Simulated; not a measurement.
# CsSnBr3 (Pm-3m): the dielectric response by several routes

How strongly does CsSnBr3 (Pm-3m) screen? Routes: perturbation theory, a sum over states and the RPA step of G0W0.

Method: linear response on PBE, plane waves, PAW.

**1. Starting point**

It takes space group Pm-3m (No. 221, cubic). The conventional cell has a = 5.839 Å, b = 5.839 Å, c = 5.839 Å, α = 90.00°, β = 90.00°, γ = 90.00°. Cs has 12 Br at 4.13 Å nearest. Nearest to Sn lie 6 Br at 2.92 Å. Br has 2 Sn at 2.92 Å and 4 Cs at 4.13 Å nearest. Farther neighbours and most contacts between anions are not listed.

The cell and positions are those that the Materials Project relaxed with its own functionals (PBE, PBE+U or r2SCAN), kept fixed. Spin-orbit coupling is left out unless a step names it. The default PAW set here is soft_2. Its files were made with PBE.

**2. Response to a homogeneous field**

ε∞ sets how strongly the crystal screens. Perturbation theory gives it with local fields and without a sum over empty bands.

This step: dielectric response by perturbation theory, PBE, plane waves, PAW.

input.yaml reads:

```yaml
crystal:
  lattice:
    - [5.83900561, 0.0, 0.0]
    - [0.0, 5.83900561, 0.0]
    - [0.0, 0.0, 5.83900561]
  atoms:
    - { symbol: Cs, position: [0.0, 0.0, 0.0] }
    - { symbol: Sn, position: [0.5, 0.5, 0.5] }
    - { symbol: Br, position: [0.5, 0.0, 0.5] }
    - { symbol: Br, position: [0.5, 0.5, 0.0] }
    - { symbol: Br, position: [0.0, 0.5, 0.5] }
kpoints:
  mp_grid: { grid: [4, 4, 4] }
hamiltonian:
  xc: pbe
scf:
  occupations: { method: fixed }
dielectric: {}
```

Command:

```bash
$ dft run input.yaml --threads 3 --pin off --max-ram 92160MiB --backend cuda --events-out ev --progress --plain --runs-dir out --devices 1 --max-vram 13GiB  # rebuilt from the run's record
```

Numbers of over 12 decimals in the logs are rounded to 6 here.

The log of the run:

```text
GPUs: using 1 of 1 available (devices: 1).
Engine: dft, x86_64-unknown-linux-gnu
Pseudopotentials: kind: paw
Pseudopotential: Cs, paw, valence charge 9, recommended cutoff 420 eV (normal), Cs.paw
Pseudopotential: Sn, paw, valence charge 14, recommended cutoff 420 eV (normal), Sn.paw
Pseudopotential: Br, paw, valence charge 7, recommended cutoff 420 eV (normal), Br.paw
Functional definition: PBE
  parameter kappa = 0.804
  parameter beta = 0.066725
  exchange = pbe_x(kappa = kappa, mu = beta*pi^2/3)
  correlation = pbe_c(beta = beta)
device memory: the entry about to start is reckoned to put 1.5 GiB on a device that reports 46.7 GiB free (of which the cap on the GPU budget leaves the run 13.0 GiB)
GPU FFT provider: cuFFT
GPU libraries: cuBLAS 13.8.2, cuFFT 12.4.0, cuSOLVER 12.3.4
Crystal: 5 atoms, lattice volume = 199.075 Å³
Basis set: ecut = 420 eV, 3887 PW (Γ), exchange–correlation on 80×80×80 points (8 copies of the dense FFT grid, shifted against one another)
Bands: 27, of which v1, the nominal top of the filled ones, is band 22 counted from 1 (21 counted from 0)
Symmetry: 48 space group operations
k-points: 18 of 64 (irreducible under 8 space group operations, time reversal used)
Non-local potential: Cs, projectors of the file, l = 0: 3, l = 1: 2, l = 2: 2, l = 3: 2
Non-local potential: Sn, projectors of the file, l = 0: 2, l = 1: 2, l = 2: 2, l = 3: 2
Non-local potential: Br, projectors of the file, l = 0: 2, l = 1: 2, l = 2: 2
PAW form: soft (Blöchl's): semilocal exchange-correlation on the pseudo side does not see the compensation charge
PAW one-centre angular grid: Cs, 194 points (default); XC on 64 Gauss nodes
PAW one-centre angular grid: Sn, 590 points (default); XC on 64 Gauss nodes
PAW one-centre angular grid: Br, 110 points (default); XC on 64 Gauss nodes
Initial density: superposition of atomic densities (neutral atoms: chi_scale 0, normalization atom), corrected by the library's trained network
Initial wavefunctions: pseudopotential atomic-orbital guess
GPU buffer pool allocated for 64000 grid points (all kernels)
GPU transforms: local potential and band sums: pruned to the plane-wave sphere, on 40×40×40
Functional: x = pbe(κ = 0.804, μ = 0.219515), c = pbe(β = 0.066725)
SCF iter   1: F=—  HF=-20050.678076 eV  |F-HF|=—  |Δ(HF+E_count)|=         —  Δρ=1.29e-3  dr2=7.74e-3  ethr=1.77e-3  ⟨swp⟩=5.1  Hψ=2143  notcnv=0  defer=46
preconditioner: auto → Resta (q_TF=auto, 2.121 Å⁻¹)  ε∞=3.7  [insulator: Δε(μ)=0.518 eV  Ē_g=8.236 eV  n_scr=26 (ndim 8)  ℏωp=13.4 eV  f_vac=0.047  ε∞_Penn≈3.7]
SCF iter   2: F=—  HF=-20050.676320 eV  |F-HF|=—  |Δ(HF+E_count)|=   1.76e-3  Δρ=7.01e-4  dr2=2.57e-3  ethr=1.76e-5  ⟨swp⟩=2.7  Hψ=868  notcnv=0  defer=52
SCF iter   3: F=—  HF=-20050.675667 eV  |F-HF|=—  |Δ(HF+E_count)|=   6.53e-4  Δρ=2.11e-4  dr2=1.45e-4  ethr=5.84e-6  ⟨swp⟩=3.0  Hψ=1150  notcnv=0  defer=52
SCF iter   4: F=—  HF=-20050.675604 eV  |F-HF|=—  |Δ(HF+E_count)|=   6.29e-5  Δρ=7.32e-5  dr2=3.05e-5  ethr=3.29e-7  ⟨swp⟩=2.0  Hψ=875  notcnv=0  defer=52
SCF iter   5: F=—  HF=-20050.675601 eV  |F-HF|=—  |Δ(HF+E_count)|=   2.32e-6  Δρ=2.39e-5  dr2=2.78e-6  ethr=6.93e-8  ⟨swp⟩=2.4  Hψ=742  notcnv=0  defer=43
SCF iter   6: F=—  HF=-20050.675596 eV  |F-HF|=—  |Δ(HF+E_count)|=   5.03e-6  Δρ=4.60e-6  dr2=6.57e-8  ethr=6.32e-9  ⟨swp⟩=2.0  Hψ=757  notcnv=0  defer=32
SCF iter   7: F=—  HF=-20050.675596 eV  |F-HF|=—  |Δ(HF+E_count)|=   8.71e-8  Δρ=6.84e-7  dr2=1.10e-9  ethr=1.49e-10  ⟨swp⟩=2.0  Hψ=771  notcnv=0  defer=34
SCF iter   8: F=-20050.675596 eV  HF=-20050.675596 eV  |F-HF|=1.60e-10  |Δ(HF+E_count)|=   4.20e-9  Δρ=1.35e-7  dr2=4.22e-11  ethr=1.00e-12  ⟨swp⟩=12.0  Hψ=2369  notcnv=0
SCF 1 converged in 8 iterations: F = -20050.675596 eV  dr2 = 4.22e-11
  greatest PAW one-centre occupation: 0.993 electrons in one spin orbital (limit 2), on the Sn atom at site 1 (counted from 0), in its partial waves of l = 2
the response reads at least the filled bands of the reference SCF and the lowest empty band at each k-point, and that SCF's band table does not vouch for those bands. The notice of the band table in this run's record says why
device memory: the entry about to start is reckoned to put 0.6 GiB on a device that reports 46.6 GiB free (of which the cap on the GPU budget leaves the run 13.0 GiB)
NSCF: frozen V_eff on 1 k-points
device memory: the entry about to start is reckoned to put 0.6 GiB on a device that reports 46.6 GiB free (of which the cap on the GPU budget leaves the run 13.0 GiB)
NSCF: frozen V_eff on 1 k-points
device memory: the entry about to start is reckoned to put 0.1 GiB on a device that reports 46.9 GiB free (of which the cap on the GPU budget leaves the run 13.0 GiB)
device memory: the entry about to start is reckoned to put 1.5 GiB on a device that reports 46.6 GiB free (of which the cap on the GPU budget leaves the run 13.0 GiB)
DFPT response loops at Γ: preconditioner auto → Resta (q_TF=auto, 2.121 Å⁻¹)  ε∞=11.0 (no band partly filled); β = 1.00, the filter's whole step (`scf.mixing.beta` (0.50) is not read by the response loops at its default; to damp them type it under 1.00, their step now; it binds the ground state too); Broyden in place of MSR1
── the response to a field inside a basis, on 8×8×8 k-points: an SCF that follows is theirs, and a resumed run solves both again ──
device memory: the entry about to start is reckoned to put 0.4 GiB on a device that reports 48.1 GiB free (of which the cap on the GPU budget leaves the run 13.0 GiB)
GPU FFT provider: cuFFT
GPU libraries: cuBLAS 13.8.2, cuFFT 12.4.0, cuSOLVER 12.3.4
Bands: 23, of which v1, the nominal top of the filled ones, is band 22 counted from 1 (21 counted from 0)
k-points: 20
Initial density: handed on by an earlier stage of this run
Initial wavefunctions: pseudopotential atomic-orbital guess (no wavefunctions were taken with the density)
GPU buffer pool allocated for 64000 grid points (all kernels)
GPU transforms: band sums: pruned to the plane-wave sphere, on 40×40×40
Eigensolver: Dense (20 Hₖ)
SCF iter   1: F=—  HF=-20050.720488 eV  |F-HF|=—  |Δ(HF+E_count)|=         —  Δρ=7.44e-4  dr2=1.21e-3  ethr=1.00e-1
preconditioner: auto → Resta (q_TF=auto, 2.121 Å⁻¹)  ε∞=5.0  [insulator: Δε(μ)=0.581 eV  Ē_g=6.752 eV  n_scr=26 (ndim 8)  ℏωp=13.4 eV  f_vac=0.044  ε∞_Penn≈5.0]
SCF iter   2: F=—  HF=-20050.720245 eV  |F-HF|=—  |Δ(HF+E_count)|=   2.42e-4  Δρ=3.66e-4  dr2=2.71e-4  ethr=2.76e-6
SCF iter   3: F=—  HF=-20050.720200 eV  |F-HF|=—  |Δ(HF+E_count)|=   4.58e-5  Δρ=5.75e-5  dr2=1.20e-5  ethr=6.16e-7
SCF iter   4: F=—  HF=-20050.720199 eV  |F-HF|=—  |Δ(HF+E_count)|=   5.30e-7  Δρ=1.13e-5  dr2=9.09e-7  ethr=2.74e-8
SCF iter   5: F=-20050.720199 eV  HF=-20050.720199 eV  |F-HF|=2.70e-9  |Δ(HF+E_count)|=   1.03e-7  Δρ=3.45e-6  dr2=5.57e-8  ethr=2.07e-9
SCF 1 converged in 5 iterations: F = -20050.720199 eV  dr2 = 5.57e-8
device memory: the entry about to start is reckoned to put 0.1 GiB (of the 0.2 GiB reckoned in all, the device holds 0.1 GiB already) on a device that reports 47.2 GiB free (of which the cap on the GPU budget leaves the run 12.9 GiB)
device memory: the entry about to start is reckoned to put 2.3 GiB on a device that reports 47.0 GiB free (of which the cap on the GPU budget leaves the run 12.8 GiB)
DFPT response loops at Γ: preconditioner auto → Resta (q_TF=auto, 2.121 Å⁻¹)  ε∞=10.1 (no band partly filled); β = 1.00, the filter's whole step (`scf.mixing.beta` (0.50) is not read by the response loops at its default; to damp them type it under 1.00, their step now; it binds the ground state too); Broyden in place of MSR1
SCF converged after 8 iterations
Free energy (F): -20050.675596 eV
Harris-Foulkes:  -20050.675596 eV  (|F-HF|=1.60e-10)
Internal energy: -20050.675596 eV  (E = F + TS)
E sigma→0 (E₀):  -20050.675596 eV
Fermi energy:    4.542314 eV
--- Per-component energies (eV) ---
  E_band       = -288.742901
  E_kinetic    = 726.629567
  E_local      = -2535.018240  (includes V_loc(G=0)·N_el)
  E_nonlocal   = 207.864501
  E_hartree    = 1124.244021
  E_xc         = -1351.479041
  E_vxc        = -533.913413  (∫ρ·V_xc dr)
  E_paw        = -15938.106627  (= ΣΔE_a)
  E_vpaw       = -402.793463  (= ΣTr[D̂ρ^β])
  E_aug_tail   = -0.000002  (compensation charges beyond the density's cutoff)
  E_ewald      = -2284.809775
  E_smearing   = -0.000000  (= −TS)
  E_closure    = -0.000000  (closes the sum)
  Σ components = -20050.675596   (vs F -20050.675596, Δ=0.00e0)
--- Band table (eV; the first three rows and the last of 18) ---
  k-point 0: bands = [... 18 lower, 1.5416, 1.6727, 1.6727, 1.6727, 6.7869, 7.8274, 7.8274, 8.4760, ... 1 higher]
  k-point 1: bands = [... 18 lower, 1.4729, 1.6066, 1.6066, 1.7785, 7.3581, 7.7610, 8.2151, 8.2804, ... 1 higher]
  k-point 2: bands = [... 18 lower, 1.4076, 1.5559, 1.5559, 2.5529, 6.0224, 8.2213, 8.8555, 8.8693, ... 1 higher]
  k-point 17: bands = [... 18 lower, 2.0390, 2.0390, 2.0390, 4.5423, 5.0391, 5.0391, 5.0391, 8.2730, ... 1 higher]
--- Dielectric response (ions clamped): 3 representative field directions + reference, inside a basis on a mesh of 512 k-points (Σ response iterations 18) ---
  ε∞ (high-frequency dielectric tensor):
        6.807385     0.000000     0.000000
        0.000000     6.807385     0.000000
        0.000000     0.000000     6.807385
  Born effective charges Z* (e; rows j = field, columns β = displacement):
    site 0:
         1.33303    0.00000   -0.00000
        -0.00000    1.33303    0.00000
         0.00000    0.00000    1.33303
    site 1:
         5.00511    0.00000   -0.00000
         0.00000    5.00511    0.00000
         0.00000    0.00000    5.00511
    site 2:
        -0.61269    0.00000    0.00000
        -0.00000   -5.11277    0.00000
         0.00000    0.00000   -0.61269
    site 3:
        -0.61269   -0.00000   -0.00000
         0.00000   -0.61269    0.00000
        -0.00000    0.00000   -5.11277
    site 4:
        -5.11277    0.00000   -0.00000
        -0.00000   -0.61269    0.00000
         0.00000    0.00000   -0.61269
  Z* charge neutrality: 1.026e-3 e pre-enforcement
  solved inside a basis spanned on kpoints, on 8×8×8 k-points transformed towards the longest dipole: ε∞ is read to err by 2.6e-2, Z* by 2.9e-2 e (field_mesh: kpoints solves on kpoints); Z* is corrected for what the basis lacks
```

Elapsed: 14 s, on 1 × NVIDIA H100 80GB HBM3 (shared by 6 runs) with 3 threads of AMD EPYC 7R13 (Zen 3), shared host; peak memory 1.6 GiB.

Reading the cycles: dr2 is the Hartree energy of the density residual (eV), the measure of convergence; HF is the Harris–Foulkes estimate of the energy, which meets the free energy F at convergence.

This step gave:

```yaml
stated_error_of_eps_infinity: 0.026
```

One over ε∞ averages 0.15, under the quarter of exact exchange in PBE0, which by this rule of thumb may open the gap too far.

High-frequency dielectric tensor:

```
6.81 0.00 0.00
0.00 6.81 0.00
0.00 0.00 6.81
```

Born effective charge (e), principal values of the symmetric part by kind of site:

```csv
atom,atoms with these values,low,middle,high,mean
Cs1,1,1.33,1.33,1.33,1.33
Sn2,1,5.01,5.01,5.01,5.01
Br3,3,-5.11,-0.61,-0.61,-2.11
```

In full for Br3:

```
-0.61  0.00  0.00
 0.00 -5.11  0.00
 0.00  0.00 -0.61
```

**3. Independent-particle spectrum**

The independent-particle spectrum shows where the oscillator strength lies, before excitons and local fields.

This step: independent-particle optics on PBE, plane waves, PAW.

Changes to input.yaml since step 2:

```diff
@@ -17,2 +17,4 @@
   occupations: { method: fixed }
-dielectric: {}
+  n_extra_bands: 136
+output:
+  optics: { e_range: [0, 25], de: 0.1, sigma: 0.2 }
```

The log of the run:

```text
[...]
GPUs: using 1 of 1 available (devices: 1).
[...]
GPU FFT provider: cuFFT
GPU libraries: cuBLAS 13.8.2, cuFFT 12.4.0, cuSOLVER 12.3.4
Crystal: 5 atoms, lattice volume = 199.075 Å³
Basis set: ecut = 420 eV, 3887 PW (Γ)
Bands: 158, of which v1, the nominal top of the filled ones, is band 22 counted from 1 (21 counted from 0)
Symmetry: 48 space group operations
[...]
k-points: 10 of 64
[...]
GPU buffer pool allocated for 64000 grid points (all kernels)
[...]
SCF iter   1: F=—  HF=-20050.678064 eV  |F-HF|=—  |Δ(HF+E_count)|=         —  Δρ=1.54e-3  dr2=1.15e-2  ethr=1.77e-3  ⟨swp⟩=4.8  Hψ=5525  notcnv=0  defer=1326
[...]
SCF iter   8: F=-20050.675788 eV  HF=-20050.675788 eV  |F-HF|=0.00e0  |Δ(HF+E_count)|=  8.00e-11  Δρ=4.86e-8  dr2=5.85e-12  ethr=1.00e-12  ⟨swp⟩=18.5  Hψ=19859  notcnv=0
SCF 1 converged in 8 iterations: F = -20050.675788 eV  dr2 = 5.85e-12
[...]
Optics k sum: 0 of 10 k-points
Optics k sum: 1 of 10 k-points
[...]
Optics k sum: 10 of 10 k-points
[...]
SCF converged after 8 iterations
Free energy (F): -20050.675788 eV
[...]
Internal energy: -20050.675788 eV  (E = F + TS)
E sigma→0 (E₀):  -20050.675788 eV
Fermi energy:    4.542358 eV
[...]
--- Band table (eV; the first three rows and the last of 10) ---
  k-point 0: bands = [... 18 lower, 1.5416, 1.6728, 1.6728, 1.6728, 6.7874, 7.8281, 7.8281, 8.4760, ... 132 higher]
  k-point 1: bands = [... 18 lower, 1.4730, 1.6066, 1.6066, 1.7785, 7.3586, 7.7611, 8.2158, 8.2811, ... 132 higher]
  k-point 2: bands = [... 18 lower, 1.4077, 1.5559, 1.5559, 2.5529, 6.0225, 8.2219, 8.8562, 8.8700, ... 132 higher]
  k-point 9: bands = [... 18 lower, 2.0391, 2.0391, 2.0391, 4.5424, 5.0391, 5.0391, 5.0391, 8.2729, ... 132 higher]
```

Elapsed: 19 s, on 1 × NVIDIA H100 80GB HBM3 (shared by 6 runs) with 3 threads; peak memory 1.6 GiB; 26 s of CPU time.

This step gave:

* ε∞ without local fields (xx, yy, zz): 7.334, 7.334, 7.334
* electrons in the f-sum (xx, yy, zz): 42.53, 42.53, 42.53
* bands in the explicit sum (the static value is completed to all bands): 158

The sum gives ε∞ = 7.33 without local fields.

The ε₂, xx=yy=zz has structure finer than the step of the table below, so its rows give means over 1 eV, whole bins alone (the curve runs from 0 to 25 eV). Peaks (eV: height): 2.1: 5.57, 4.3: 3.76, 7.2: 4.37, 9.7: 3.24, 14.2: 2.90.

Independent particles, no local fields, Gaussian width 0.2 eV. ε₂, xx=yy=zz against photon energy; means over each step:

```csv
photon energy (eV),"ε₂, xx=yy=zz"
1,1.89
2,4.67
3,4.66
4,3.35
5,2.52
6,2.07
7,3.41
8,2.69
9,2.20
10,2.78
11,1.84
12,1.44
13,2.08
14,2.64
15,1.18
16,0.943
17,0.698
18,0.505
19,0.442
20,0.362
21,0.311
22,0.244
23,0.226
24,0.214
```

[end of part 1 of 2]

[Paths, hosts, dates, memory and timing lines, banners, echoed tables and standing remarks are left out of the program output.]

[Logs are printed without paths, hosts, clocks, repeated set-up lines and the standing remarks that a program may print on its own settings, such as how far it seeks lower states.]

[Runs of the session that timed out or met a known fault of the program may be left out.]

[Cells called generated may have been cut or substituted from an entry of the Crystallography Open Database or the Materials Project.]

[Hosts, paths, dates, database ids (printed as entryN), source tags and the programs' standing remarks are cut or masked in the printed files.]
